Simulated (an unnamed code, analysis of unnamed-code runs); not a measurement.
# Na2WO4 (Fd-3m): W_Na, q = +3

How does the lattice of Na2WO4 (Fd-3m) respond to W_Na at charge +3, and which states lie at the filling edge? The model is a cell of 56 host atoms with 1 Na taken out and 1 W put in.

Calculated with the unnamed code; plane-wave PAW DFT, PBEsol; relaxation and single points of a defect supercell at fixed charge in a uniform background.

**1. The starting structure**

The cell holds 56 atoms: 15 Na, 9 W and 32 O. Its edges and angles: a = 9.109 Å, b = 9.109 Å, c = 9.109 Å, α = 90.0°, β = 90.0°, γ = 90.0°. It derives from Na2WO4 (space group Fd-3m). Nearest the centre at fractional (0.875, 0.375, 0.625): W11 at 0.00 Å, O55 at 2.39 Å, O28 at 2.39 Å, O29 at 2.39 Å, O47 at 2.39 Å, O43 at 2.39 Å, O39 at 2.39 Å, Na3 at 3.22 Å. The cell carries charge +3.

Screening for the image-charge correction: ε∞ = 2.86, ε0 = 6.10, from a response run on this crystal (DFPT, PBEsol) at that run's own cell.

The cell's shortest repeat is 9.1 Å.

Spin is on, and the cell's moment is fixed at 2 μB.

**2. Relaxing the atoms, PBEsol**

Random displacements of about 0.05 Å break the site symmetry at the start, so that the relaxation can reach a distorted minimum if there is one. Forces are taken at the zone centre alone. The cell holds 3 electrons fewer than the neutral one, with a uniform background that keeps it neutral on the whole. The moment is locked at 2 μB to get this spin state; other moments, where tried, are runs of their own.

qp3_M2.relax_smeared/input.yaml

```yaml
crystal:
  lattice:
    - [9.10882359, 0.0, 0.0]
    - [0.0, 9.10882359, 0.0]
    - [0.0, 0.0, 9.10882359]
  atoms:
    - { symbol: Na, position: [0.125, 0.375, 0.375] }
    - { symbol: Na, position: [0.125, 0.875, 0.875] }
    - { symbol: Na, position: [0.625, 0.375, 0.875] }
    - { symbol: Na, position: [0.625, 0.875, 0.375] }
    - { symbol: Na, position: [0.375, 0.125, 0.375] }
    - { symbol: Na, position: [0.375, 0.625, 0.875] }
    - { symbol: Na, position: [0.875, 0.125, 0.875] }
    - { symbol: Na, position: [0.875, 0.625, 0.375] }
    - { symbol: Na, position: [0.375, 0.375, 0.125] }
    - { symbol: Na, position: [0.375, 0.875, 0.625] }
    - { symbol: W, position: [0.875, 0.375, 0.625] }
    - { symbol: Na, position: [0.875, 0.875, 0.125] }
    - { symbol: Na, position: [0.125, 0.125, 0.125] }
    - { symbol: Na, position: [0.125, 0.625, 0.625] }
    - { symbol: Na, position: [0.625, 0.125, 0.625] }
    - { symbol: Na, position: [0.625, 0.625, 0.125] }
    - { symbol: W, position: [0.25, 0.25, 0.75] }
    - { symbol: W, position: [0.25, 0.75, 0.25] }
    - { symbol: W, position: [0.75, 0.25, 0.25] }
    - { symbol: W, position: [0.75, 0.75, 0.75] }
    - { symbol: W, position: [0.0, 0.0, 0.5] }
    - { symbol: W, position: [0.0, 0.5, 0.0] }
    - { symbol: W, position: [0.5, 0.0, 0.0] }
    - { symbol: W, position: [0.5, 0.5, 0.5] }
    - { symbol: O, position: [0.36327612, 0.13672388, 0.63672388] }
    - { symbol: O, position: [0.36327612, 0.63672388, 0.13672388] }
    - { symbol: O, position: [0.86327612, 0.13672388, 0.13672388] }
    - { symbol: O, position: [0.86327612, 0.63672388, 0.63672388] }
    - { symbol: O, position: [0.13672388, 0.36327612, 0.63672388] }
    - { symbol: O, position: [0.13672388, 0.86327612, 0.13672388] }
    - { symbol: O, position: [0.63672388, 0.36327612, 0.13672388] }
    - { symbol: O, position: [0.63672388, 0.86327612, 0.63672388] }
    - { symbol: O, position: [0.13672388, 0.13672388, 0.86327612] }
    - { symbol: O, position: [0.13672388, 0.63672388, 0.36327612] }
    - { symbol: O, position: [0.63672388, 0.13672388, 0.36327612] }
    - { symbol: O, position: [0.63672388, 0.63672388, 0.86327612] }
    - { symbol: O, position: [0.36327612, 0.36327612, 0.86327612] }
    - { symbol: O, position: [0.36327612, 0.86327612, 0.36327612] }
    - { symbol: O, position: [0.86327612, 0.36327612, 0.36327612] }
    - { symbol: O, position: [0.86327612, 0.86327612, 0.86327612] }
    - { symbol: O, position: [0.38672388, 0.11327612, 0.11327612] }
    - { symbol: O, position: [0.38672388, 0.61327612, 0.61327612] }
    - { symbol: O, position: [0.88672388, 0.11327612, 0.61327612] }
    - { symbol: O, position: [0.88672388, 0.61327612, 0.11327612] }
    - { symbol: O, position: [0.11327612, 0.38672388, 0.11327612] }
    - { symbol: O, position: [0.11327612, 0.88672388, 0.61327612] }
    - { symbol: O, position: [0.61327612, 0.38672388, 0.61327612] }
    - { symbol: O, position: [0.61327612, 0.88672388, 0.11327612] }
    - { symbol: O, position: [0.11327612, 0.11327612, 0.38672388] }
    - { symbol: O, position: [0.11327612, 0.61327612, 0.88672388] }
    - { symbol: O, position: [0.61327612, 0.11327612, 0.88672388] }
    - { symbol: O, position: [0.61327612, 0.61327612, 0.38672388] }
    - { symbol: O, position: [0.38672388, 0.38672388, 0.38672388] }
    - { symbol: O, position: [0.38672388, 0.88672388, 0.88672388] }
    - { symbol: O, position: [0.88672388, 0.38672388, 0.88672388] }
    - { symbol: O, position: [0.88672388, 0.88672388, 0.38672388] }
  host:
    repeats: [1, 1, 1]
    atoms:
      - { symbol: Na, position: [0.125, 0.375, 0.375] }
      - { symbol: Na, position: [0.125, 0.875, 0.875] }
      # ... 54 more atoms of the perfect host
total_charge: 3
basis:
  ecutwfc: 420
  xc_grid: 2
hamiltonian:
  xc: pbesol
  pseudopotentials: { kind: paw, paw: { folder: soft_1 }, xc_functional: pbe }
kpoints:
  mp_grid: { grid: [1, 1, 1] }
magnetization:
  spin_polarized: true
  initial_magnetization: 2
  spin_locking: { lock_magnetization: hard }
scf:
  occupations: { method: fermi_dirac, width: 0.01 }
  max_iter: 60
output:
  forces: true
  charged_corrections:
    epsilon: 2.86
    static_epsilon: 6.1
    defect_position: [0.875, 0.375, 0.625]
relax:
  f_tol: 0.01
  max_steps: 80
  random_displacement: { amplitude: 0.05, seed: 39 }
checkpoint:
  write: "../qp3_M2.relax_smeared.run"
  compress: false
  write_wavefunctions: true
  write_every: 100000
```

The run is started by

```console
dft run input.yaml --threads 4 --pin off --max-ram 11304MiB --backend cpu --events-out ev --progress --plain --runs-dir out
```

Numbers of over 12 decimals in the logs are rounded to 6 here.

Output:

```text
[... repeated set-up lines and file paths are left out, and long positions are rounded to six places ...]
Engine: dft, aarch64-unknown-linux-gnu
Pseudopotentials: kind: paw
Pseudopotential: Na, paw, valence charge 9, recommended cutoff 420 eV (normal), soft_1/Na.paw
Pseudopotential: W, paw, valence charge 14, recommended cutoff 420 eV (normal), soft_1/W.paw
Pseudopotential: O, paw, valence charge 6, recommended cutoff 420 eV (normal), soft_1/O.paw
Functional definition: PBEsol
  exchange = pbesol_x
  correlation = pbesol_c
Crystal: 56 atoms, lattice volume = 755.765 Å³
Basis set: ecut = 420 eV, 14771 PW (Γ), exchange–correlation on 128×128×128 points (8 copies of the dense FFT grid, shifted against one another)
Bands: 282, of which v1, the nominal top of the filled ones, is band 225 counted from 1 (224 counted from 0)
Symmetry: 1 space group operations
k-points: 1
Non-local potential: Na, projectors of the file, l = 0: 3, l = 1: 2, l = 2: 1
Non-local potential: W, projectors of the file, l = 0: 3, l = 1: 2, l = 2: 2, l = 3: 1
Non-local potential: O, projectors of the file, l = 0: 2, l = 1: 2, l = 2: 1
PAW form: soft (Blöchl's): semilocal exchange-correlation on the pseudo side does not see the compensation charge
PAW frozen core: Na, regenerated for the run's functional, and the local potential with it (the file was generated under x = pbe(κ = 0.804, μ = 0.219515), c = pbe(β = 0.066725))
PAW frozen core: W, regenerated for the run's functional, and the local potential with it (the file was generated under x = pbe(κ = 0.804, μ = 0.219515), c = pbe(β = 0.066725))
PAW frozen core: O, regenerated for the run's functional, and the local potential with it (the file was generated under x = pbe(κ = 0.804, μ = 0.219515), c = pbe(β = 0.066725))
PAW one-centre angular grid: Na, 110 points (default); XC on 64 Gauss nodes
PAW one-centre angular grid: W, 590 points (default); XC on 64 Gauss nodes
PAW one-centre angular grid: O, 110 points (default); XC on 64 Gauss nodes
Initial density: superposition of atomic densities (chi_scale 0.1, normalization cell, long waves kept (reshape's long-wave potential 0.36 eV rms))
Starting moments: Σ|m| = 2 μB on 56 of 56 sites
Initial wavefunctions: pseudopotential atomic-orbital guess
Functional: x = pbesol(κ = 0.804, μ = 0.123457), c = pbesol(β = 0.046)
SCF iter   1: F=—  HF=-132424.757760 eV  |F-HF|=—  |Δ(HF+E_count)|=         —  Δρ=5.22e-2 (↑5.11e-2 ↓5.22e-2)  dr2=1.13e2  dr2_m=3.77e-1  M=2.000 μB ∫|m|=2.054 μB  β_m=0.30  ethr=3.10e-3  ⟨swp⟩=6.0  Hψ=1792  notcnv=0  defer=46
preconditioner: auto → Kerker (q_TF=auto, 2.502 Å⁻¹)  [metal: Δε(μ)=0.002 eV  Ē_g=11.677 eV  σ=0.010 eV  W_gap=0.06  n_scr=202 (ndim 8)  ℏωp=21.7 eV  f_vac=0.000  D(μ)=49.82/eV (n_scr^D=514)]
spin=Collinear: Kerker preconditioning applied to the charge; magnetization (m = ρ↑ − ρ↓) channel mixes plain (no charge-response kernel on spin).
SCF iter   2: F=—  HF=-132443.083115 eV  |F-HF|=—  |Δ(HF+E_count)|=    1.83e1  Δρ=3.75e-2 (↑3.62e-2 ↓3.75e-2)  dr2=7.82e1  dr2_m=2.63e-1  M=2.000 μB ∫|m|=2.045 μB  β_m=0.65  ethr=3.10e-3  ⟨swp⟩=2.0  Hψ=1012  notcnv=0  defer=100
SCF iter   3: F=—  HF=-132459.574697 eV  |F-HF|=—  |Δ(HF+E_count)|=    1.65e1  Δρ=1.28e-2 (↑1.25e-2 ↓1.28e-2)  dr2=2.05e1  dr2_m=2.31e-2  M=2.000 μB ∫|m|=2.079 μB  β_m=0.81  ethr=3.10e-3  ⟨swp⟩=3.0  Hψ=1023  notcnv=0  defer=100
SCF iter   4: F=—  HF=-132454.084156 eV  |F-HF|=—  |Δ(HF+E_count)|=    5.49e0  Δρ=6.79e-3 (↑6.79e-3 ↓6.33e-3)  dr2=4.27e0  dr2_m=3.65e-3  M=2.000 μB ∫|m|=2.272 μB  β_m=0.90  ethr=3.10e-3  ⟨swp⟩=2.5  Hψ=815  notcnv=0  defer=104
SCF iter   5: F=—  HF=-132455.114384 eV  |F-HF|=—  |Δ(HF+E_count)|=    1.03e0  Δρ=3.88e-3 (↑3.88e-3 ↓3.60e-3)  dr2=1.38e0  dr2_m=1.38e-3  M=2.000 μB ∫|m|=2.446 μB  β_m=0.95  ethr=9.49e-4  ⟨swp⟩=2.0  Hψ=811  notcnv=0  defer=104
SCF iter   6: F=—  HF=-132454.789622 eV  |F-HF|=—  |Δ(HF+E_count)|=   3.25e-1  Δρ=3.02e-3 (↑2.89e-3 ↓3.02e-3)  dr2=4.52e-1  dr2_m=5.23e-3  M=2.000 μB ∫|m|=2.767 μB  β_m=0.98  ethr=3.06e-4  ⟨swp⟩=3.0  Hψ=1026  notcnv=0  defer=104
SCF iter   7: F=—  HF=-132454.916275 eV  |F-HF|=—  |Δ(HF+E_count)|=         —  Δρ=2.59e-3 (↑2.59e-3 ↓1.13e-3)  dr2=9.86e-2  dr2_m=1.37e-2  M=2.000 μB ∫|m|=3.137 μB  β_m=0.98  ethr=1.00e-4  ⟨swp⟩=3.0  Hψ=859  notcnv=0  defer=104
SCF iter   8: F=—  HF=-132454.928199 eV  |F-HF|=—  |Δ(HF+E_count)|=   1.19e-2  Δρ=8.60e-4 (↑8.60e-4 ↓6.41e-4)  dr2=3.07e-2  dr2_m=1.03e-3  M=2.000 μB ∫|m|=3.222 μB  β_m=0.99  ethr=2.19e-5  ⟨swp⟩=2.5  Hψ=875  notcnv=0  defer=104
SCF iter   9: F=—  HF=-132454.931205 eV  |F-HF|=—  |Δ(HF+E_count)|=   3.01e-3  Δρ=1.01e-3 (↑1.01e-3 ↓3.48e-4)  dr2=2.00e-2  dr2_m=2.46e-3  M=2.000 μB ∫|m|=3.128 μB  β_m=0.99  ethr=6.83e-6  ⟨swp⟩=2.5  Hψ=1020  notcnv=0  defer=104
SCF iter  10: F=—  HF=-132454.932468 eV  |F-HF|=—  |Δ(HF+E_count)|=   1.26e-3  Δρ=3.81e-4 (↑3.81e-4 ↓1.77e-4)  dr2=1.08e-2  dr2_m=2.21e-4  M=2.000 μB ∫|m|=3.115 μB  β_m=1.00  ethr=4.44e-6  ⟨swp⟩=2.0  Hψ=871  notcnv=0  defer=104
SCF iter  11: F=—  HF=-132454.931330 eV  |F-HF|=—  |Δ(HF+E_count)|=   1.14e-3  Δρ=4.72e-4 (↑4.72e-4 ↓1.61e-4)  dr2=3.25e-3  dr2_m=3.37e-4  M=2.000 μB ∫|m|=3.187 μB  β_m=0.93  ethr=2.39e-6  ⟨swp⟩=2.0  Hψ=724  notcnv=0  defer=104
SCF iter  12: F=—  HF=-132454.931600 eV  |F-HF|=—  |Δ(HF+E_count)|=   2.69e-4  Δρ=1.57e-4 (↑1.57e-4 ↓6.87e-5)  dr2=6.78e-4  dr2_m=3.80e-5  M=2.000 μB ∫|m|=3.188 μB  β_m=0.97  ethr=7.23e-7  ⟨swp⟩=2.0  Hψ=874  notcnv=0  defer=104
SCF iter  13: F=—  HF=-132454.931557 eV  |F-HF|=—  |Δ(HF+E_count)|=   4.24e-5  Δρ=9.90e-5 (↑9.90e-5 ↓3.67e-5)  dr2=2.08e-4  dr2_m=2.03e-5  M=2.000 μB ∫|m|=3.175 μB  β_m=0.98  ethr=1.51e-7  ⟨swp⟩=2.0  Hψ=967  notcnv=0  defer=104
SCF iter  14: F=—  HF=-132454.931566 eV  |F-HF|=—  |Δ(HF+E_count)|=   8.37e-6  Δρ=4.47e-5 (↑4.47e-5 ↓2.57e-5)  dr2=7.90e-5  dr2_m=3.02e-6  M=2.000 μB ∫|m|=3.177 μB  β_m=0.99  ethr=4.62e-8  ⟨swp⟩=2.5  Hψ=1015  notcnv=0  defer=104
SCF iter  15: F=—  HF=-132454.931557 eV  |F-HF|=—  |Δ(HF+E_count)|=   8.34e-6  Δρ=3.64e-5 (↑3.64e-5 ↓1.98e-5)  dr2=2.38e-5  dr2_m=3.17e-6  M=2.000 μB ∫|m|=3.181 μB  β_m=1.00  ethr=1.76e-8  ⟨swp⟩=2.0  Hψ=989  notcnv=0  defer=104
SCF iter  16: F=—  HF=-132454.931558 eV  |F-HF|=—  |Δ(HF+E_count)|=   8.26e-7  Δρ=2.67e-5 (↑2.67e-5 ↓1.02e-5)  dr2=1.79e-5  dr2_m=1.43e-6  M=2.000 μB ∫|m|=3.181 μB  β_m=1.00  ethr=5.30e-9  ⟨swp⟩=2.0  Hψ=784  notcnv=0  defer=104
SCF iter  17: F=—  HF=-132454.931556 eV  |F-HF|=—  |Δ(HF+E_count)|=   2.34e-6  Δρ=1.76e-5 (↑1.76e-5 ↓6.19e-6)  dr2=6.32e-6  dr2_m=6.37e-7  M=2.000 μB ∫|m|=3.180 μB  β_m=1.00  ethr=3.99e-9  ⟨swp⟩=2.0  Hψ=727  notcnv=0  defer=104
[...]
relax step   9: F+E_penalty+E_count = -132461.75616948 eV  Δ(F+E_penalty+E_count) = -4.887e-4 eV  max|allowed force component| = 2.289e-2 eV/Å  Δτ_max = 0.0050 Å  (12 SCF iters, accepted)
relax step  10: F+E_penalty+E_count = -132461.73391107 eV  Δ(F+E_penalty+E_count) = +2.226e-2 eV  max|allowed force component| = 2.048e-1 eV/Å  Δτ_max = 0.0565 Å  (9 SCF iters, dr2 threshold 3.56e-7 eV, rejected (line search))
relax step  11: F+E_penalty+E_count = -132461.75673238 eV  Δ(F+E_penalty+E_count) = -5.629e-4 eV  max|allowed force component| = 2.864e-2 eV/Å  Δτ_max = 0.0044 Å  (11 SCF iters, accepted)
relax step  12: F+E_penalty+E_count = -132461.75750783 eV  Δ(F+E_penalty+E_count) = -7.754e-4 eV  max|allowed force component| = 3.655e-2 eV/Å  Δτ_max = 0.0049 Å  (9 SCF iters, dr2 threshold 8.20e-7 eV, accepted)
relax step  13: F+E_penalty+E_count = -132461.75836352 eV  Δ(F+E_penalty+E_count) = -8.557e-4 eV  max|allowed force component| = 3.216e-2 eV/Å  Δτ_max = 0.0049 Å  (8 SCF iters, dr2 threshold 1.34e-6 eV, accepted)
relax step  14: F+E_penalty+E_count = -132461.73279276 eV  Δ(F+E_penalty+E_count) = +2.557e-2 eV  max|allowed force component| = 2.582e-1 eV/Å  Δτ_max = 0.0432 Å  (8 SCF iters, dr2 threshold 8.01e-7 eV, rejected (line search))
relax step  15: F+E_penalty+E_count = -132461.75948214 eV  Δ(F+E_penalty+E_count) = -1.119e-3 eV  max|allowed force component| = 3.626e-2 eV/Å  Δτ_max = 0.0053 Å  (10 SCF iters, accepted)
relax step  16: F+E_penalty+E_count = -132461.75928112 eV  Δ(F+E_penalty+E_count) = +2.010e-4 eV  max|allowed force component| = 7.922e-2 eV/Å  Δτ_max = 0.0135 Å  (8 SCF iters, dr2 threshold 1.02e-6 eV, rejected (line search))
relax step  17: F+E_penalty+E_count = -132461.76029042 eV  Δ(F+E_penalty+E_count) = -8.083e-4 eV  max|allowed force component| = 2.290e-2 eV/Å  Δτ_max = 0.0067 Å  (8 SCF iters, accepted)
relax step  18: F+E_penalty+E_count = -132461.76033266 eV  Δ(F+E_penalty+E_count) = -4.224e-5 eV  max|allowed force component| = 2.305e-2 eV/Å  Δτ_max = 0.0040 Å  (7 SCF iters, dr2 threshold 2.09e-7 eV, accepted)
relax step  19: F+E_penalty+E_count = -132461.76044529 eV  Δ(F+E_penalty+E_count) = -1.126e-4 eV  max|allowed force component| = 6.687e-3 eV/Å  Δτ_max = 0.0022 Å  (6 SCF iters, dr2 threshold 2.12e-7 eV, accepted)
iter 1 solved again at ethr=1.09e-12 eV; its pass at ethr=3.10e-3 eV (dr2=4.89e-9 eV) is discarded
SCF iter   1: F=—  HF=-132461.760445 eV  |F-HF|=—  |Δ(HF+E_count)|=         —  Δρ=5.27e-7 (↑5.27e-7 ↓4.40e-7)  dr2=5.22e-9  dr2_m=1.46e-10  M=2.000 μB ∫|m|=2.137 μB  β_m=0.65  ethr=1.09e-12  ⟨swp⟩=2.0  Hψ=1956  notcnv=0  defer=101
SCF iter   2: F=-132461.760445 eV  HF=-132461.760445 eV  |F-HF|=4.89e-9  |Δ(HF+E_count)|=   4.92e-9  Δρ=3.86e-7 (↑3.86e-7 ↓3.12e-7)  dr2=5.99e-9  dr2_m=8.61e-11  M=2.000 μB ∫|m|=2.137 μB  ethr=1.09e-12  ⟨swp⟩=1.0  Hψ=1431  notcnv=0
SCF 20 converged in 2 iterations: F = -132461.760445 eV  dr2 = 5.99e-9
relax step  20: F+E_penalty+E_count = -132461.76044531 eV  Δ(F+E_penalty+E_count) = -1.595e-8 eV  max|allowed force component| = 6.672e-3 eV/Å  Δτ_max = 0.0000 Å  (2 SCF iters, accepted)
NSCF: frozen V_eff on 1 k-points
the band table was solved once a step of the walk had ended and its energy, with any forces and stress, was formed, with the checks that follow a solve (2052 applications of the Hamiltonian). They found nothing against the state; [...]
SCF converged after 2 iterations
Magnetization: 2.0000 μB (226.0000 up, 224.0000 down)
Absolute magnetization: 2.1465 μB (∫|ρ↑−ρ↓|, with the PAW one-centre terms)
Spin contamination: 0.0061 ħ² per cell (⟨S²⟩ above its minimum at these occupations)
Per-site moments (μB) at R_I (Å): [(0.000163854, 0.952135), (0.000122121, 0.968721), (0.000163957, 0.952142), [... 53 left out ...]
Free energy (F): -132461.760445 eV
Harris-Foulkes:  -132461.760445 eV  (|F-HF|=4.89e-9)
Internal energy: -132461.758596 eV  (E = F + TS)
E sigma→0 (E₀):  -132461.759521 eV
Entropy (-TS):   -0.001849 eV (-0.033 meV/atom)
Fermi energy:    7.457666 (↑ 7.457666, ↓ 6.411826) eV
--- Per-component energies (eV) ---
  E_band       = -5855.871377
  E_kinetic    = 10784.230154
  E_local      = -42053.578092  (includes V_loc(G=0)·N_el)
  E_nonlocal   = 5664.643994
  E_hartree    = 14842.508933
  E_xc         = -5152.979452
  E_vxc        = -5622.605550  (∫ρ·V_xc dr)
  E_paw        = -85324.088427  (= ΣΔE_a)
  E_vpaw       = -4313.607368  (= ΣTr[D̂ρ^β])
  E_aug_tail   = 0.026375  (compensation charges beyond the density's cutoff)
  E_ewald      = -31226.468422
  E_core_change = 3.946340  (= ΣΔE_core)
  E_smearing   = -0.001849  (= −TS)
  E_closure    = 0.000000  (closes the sum)
  E_deformation_potential = 43.408714  (in the stress; not in F)
  Σ components = -132461.760445   (vs F -132461.760445, Δ=0.00e0)
--- Forces (eV/Å), atoms counted from 1 ---
  atom   1  Na    -0.00013531     0.00046691     0.00094715
  atom   2  Na     0.00040274    -0.00020303     0.00033726
  atom   3  Na    -0.00021454    -0.00047801    -0.00090566
  [... 3 atoms left out ...]
  atom   7  Na    -0.00040608    -0.00067522    -0.00066259
  [... 3 atoms left out ...]
  atom  11  W      0.00037412    -0.00005432     0.00013947
  [... 2 atoms left out ...]
  atom  14  Na    -0.00024605    -0.00058744    -0.00002049
  [... 13 atoms left out ...]
  atom  28  O      0.00188400    -0.00124547    -0.00337519
  atom  29  O      0.00212327    -0.00339273     0.00352114
  [... 9 atoms left out ...]
  atom  39  O      0.00240094     0.00267122     0.00289655
  [... 3 atoms left out ...]
  atom  43  O     -0.00166584     0.00130264     0.00322256
  [... 3 atoms left out ...]
  atom  47  O     -0.00230613     0.00331802    -0.00338858
  [... 7 atoms left out ...]
  atom  55  O     -0.00206221    -0.00253046    -0.00273506
  [... 1 atom left out ...]
  max |Σ_I F_I| component: 5.17e-5 eV/Å
--- Charged-cell corrections in eV (Makov–Payne, q = +3.000 e, ε = 6.100) ---
  F (periodic)     = -132461.760445  (uncorrected; the corrections below are reported, never added to it)
  E_corr1          = +3.308850  (monopole, q²α_M/2εL)
  F Makov-Payne    = -132458.451595  (F + E_corr1; no measured alignment; for a localised charge, not one spread in a band: unchecked)
  no potential alignment in this run, which stands beside a crystal: run the host's input off dft write-host-input, and read the two finished runs by dft place-levels (neither reads a slab, a wire or a sheet, whose cell leaves a vacuum)
--- Band table (eV) ---
  k-point 0 ↑: bands = ["-68.5290", "-68.5285", "-68.5279", "-68.5253", [... 274 left out ...] "14.3930", "14.4496", "14.4880", "14.5789"]
  k-point 0 ↓: bands = ["-68.5140", "-68.5139", "-68.5106", "-68.5105", [... 274 left out ...] "14.4217", "14.4653", "14.5615", "14.6106"]
--- Relaxed structure (20 steps of the walk, 16 accepted, 0 SCFs on fresh bases) ---
  F+E_penalty+E_count = -132461.76044531 eV   max|allowed force component| = 6.672e-3 eV/Å
  atoms:
    - { symbol: Na, position: [0.133425, 0.382153, 0.364525] }
    - { symbol: Na, position: [0.131889, 0.875630, 0.881457] }
    - { symbol: Na, position: [0.618234, 0.367801, 0.884763] }
    [... 3 atoms left out ...]
    - { symbol: Na, position: [0.868614, 0.117478, 0.884695] }
    [... 3 atoms left out ...]
    - { symbol: W, position: [0.875819, 0.374977, 0.624642] }
    [... 2 atoms left out ...]
    - { symbol: Na, position: [0.136881, 0.636101, 0.617685] }
    [... 13 atoms left out ...]
    - { symbol: O, position: [0.868614, 0.596845, 0.635869] }
    - { symbol: O, position: [0.097635, 0.367903, 0.635603] }
    [... 9 atoms left out ...]
    - { symbol: O, position: [0.863871, 0.362896, 0.399474] }
    [... 3 atoms left out ...]
    - { symbol: O, position: [0.883025, 0.153109, 0.613417] }
    [... 3 atoms left out ...]
    - { symbol: O, position: [0.654007, 0.382055, 0.613679] }
    [... 7 atoms left out ...]
    - { symbol: O, position: [0.887770, 0.387060, 0.849812] }
    [... 1 atom left out ...]
```

Elapsed: 4.9 min, on 4 threads of Arm Neoverse V1, shared host; peak memory 1.5 GiB; 19 min of CPU time.

(Part 1 of 2 ends here.)

[Logs are printed without paths, hosts, clocks, repeated set-up lines and the standing remarks that a program may print on its own settings, such as how far it seeks lower states.]

[Hosts, paths, dates, database ids (printed as entryN), source tags and the programs' standing remarks are cut or masked in the printed files.]

[A defect's name tells the site on which it was built; relaxed atoms can leave that site.]

[For some hosts the program warned that the k-mesh of the response run may be too coarse for force constants and the static dielectric constant; such warnings are not shown here.]
